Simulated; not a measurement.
**GdTl: which magnetic order is lowest**

Aim: find out whether GdTl carries moments, and which collinear order costs least.

Main program and level: unnamed code; LDA with U = 4.8 eV on Gd f; plane-wave spin-polarised DFT, collinear, default PAW files, self-consistent single point.

### Step 1. Set-up

It takes space group Pm-3m (No. 221, cubic). Conventional cell: a = 3.814 Å, b = 3.814 Å, c = 3.814 Å, α = 90.00°, β = 90.00°, γ = 90.00°. Gd has 8 Tl at 3.30 Å nearest. Nearest to Tl lie 8 Gd at 3.30 Å. Farther neighbours are not listed.

### Step 2. Start 1: ferro +

A self-consistent run from these starting moments shows which magnetic state they lead to.

All moments start parallel, the simplest order.

Input file input.yaml:

```yaml
crystal:
  lattice:
    - [3.81356485, 0.0, 0.0]
    - [0.0, 3.81356485, 0.0]
    - [0.0, 0.0, 3.81356485]
  atoms:
    - { symbol: Gd, position: [0.0, 0.0, 0.0], spin: 7.0 }
    - { symbol: Tl, position: [0.5, 0.5, 0.5] }
magnetization:
  spin_polarized: true
kpoints:
  mp_grid: { grid: [10, 10, 10] }
hamiltonian:
  xc: lda
  hubbard: { sites: [{ species: Gd, l: f, u_eff: 4.8 }] }
scf:
  occupations: { method: fermi_dirac, width: 0.1 }
checkpoint:
  write: ground.run
  compress: false
  write_wavefunctions: false
  write_every: 100000
output:
  write_density: true
  write_potential: true
  elf: true
  volumetric_format: npy
```

On the command line:

```
$ dft run input.yaml --threads 2 --pin off --max-ram 5120MiB --backend cpu --events-out ev --progress --plain --runs-dir out
```

The runs that follow: run 2 (antiferro q=(0,0,1/2) +−); run 3 (antiferro q=(1/2,1/2,1/2) +−); start 4: antiferro q=(0,1/2,1/2) +−; energies of the orders; do the couplings give these energies?. Settings of the main run: cutoff 420 eV, 10×10×10 k-mesh, Fermi-Dirac occupations, smearing width 0.1 eV, start orbitals atoms.

In doubt: warnings of the run leave room for a lower electronic state (in some of the runs), so energies may not be the lowest and differences between runs may mislead.

What does the calculation give for the largest site moment in that state?

Of the runs that finished, the antiferromagnetic state from the start «antiferro q=(0,0,1/2) +−» lies lowest, with moments up to 7.26 μB, 15 meV a magnetic atom below the next, a ferromagnetic state. The moments on Gd change by no more than 2 % between the orders, so they keep their size. A coupling run on the lowest state with moments reads a negative rotation (-8.5 meV a cell at q = (0.00, -0.50, 0.00) of its cell, a point of a coarse mesh), so another order, collinear or not, may lie lower; for orders in the ranking the self-consistent energies outweigh this reading.

```
lowest state found                : antiferromagnetic (started as antiferro q=(0,0,1/2) +−)
largest site moment in that state : 7.26 μB
net moment a cell in that state   : 0 μB
next state                        : ferromagnetic, 15.0 meV a magnetic atom higher
```

The couplings rank the orders as the self-consistent runs do; the largest miss is 5.60 meV, on an order at 35.5 meV. These are free energies at a smearing of 0.1 eV; extrapolated to zero width the step to the next state is 19.0 meV a magnetic atom.

Measured cost of this study's runs, whether or not they are used above (LDA+U, spin-polarised, GdTl, cutoff 420 eV), all on 2 threads of Arm Neoverse V1, shared host:

| run | atoms | k-mesh | wall time |
| --- | --- | --- | --- |
| SCF | 2 | 10×10×10 | 7.7 s |
| SCF | 4 | 10×10×5 | 17 s |
| SCF | 4 | 5×10×10 | 8.3 s |
| SCF | 4 | 10×5×10 | 21 s |
| SCF, exchange couplings and bands, from a saved state | 4 | 10×10×5 | 16 min |

Each time is that of one step. Some steps read the files of earlier runs, which need not all be listed here.

[Logs and program files are shortened in this print: banners, set-up blocks, solver, clock and traceback lines can be left out without a mark of their own.]

[Logs are printed without paths, hosts, clocks, repeated set-up lines and the standing remarks that a program may print on its own settings, such as how far it seeks lower states.]

[Hosts, paths, dates, database ids (printed as entryN), source tags and the programs' standing remarks are cut or masked in the printed files.]

[Where a cell is said to come from a database of computed structures, the database is the Materials Project.]
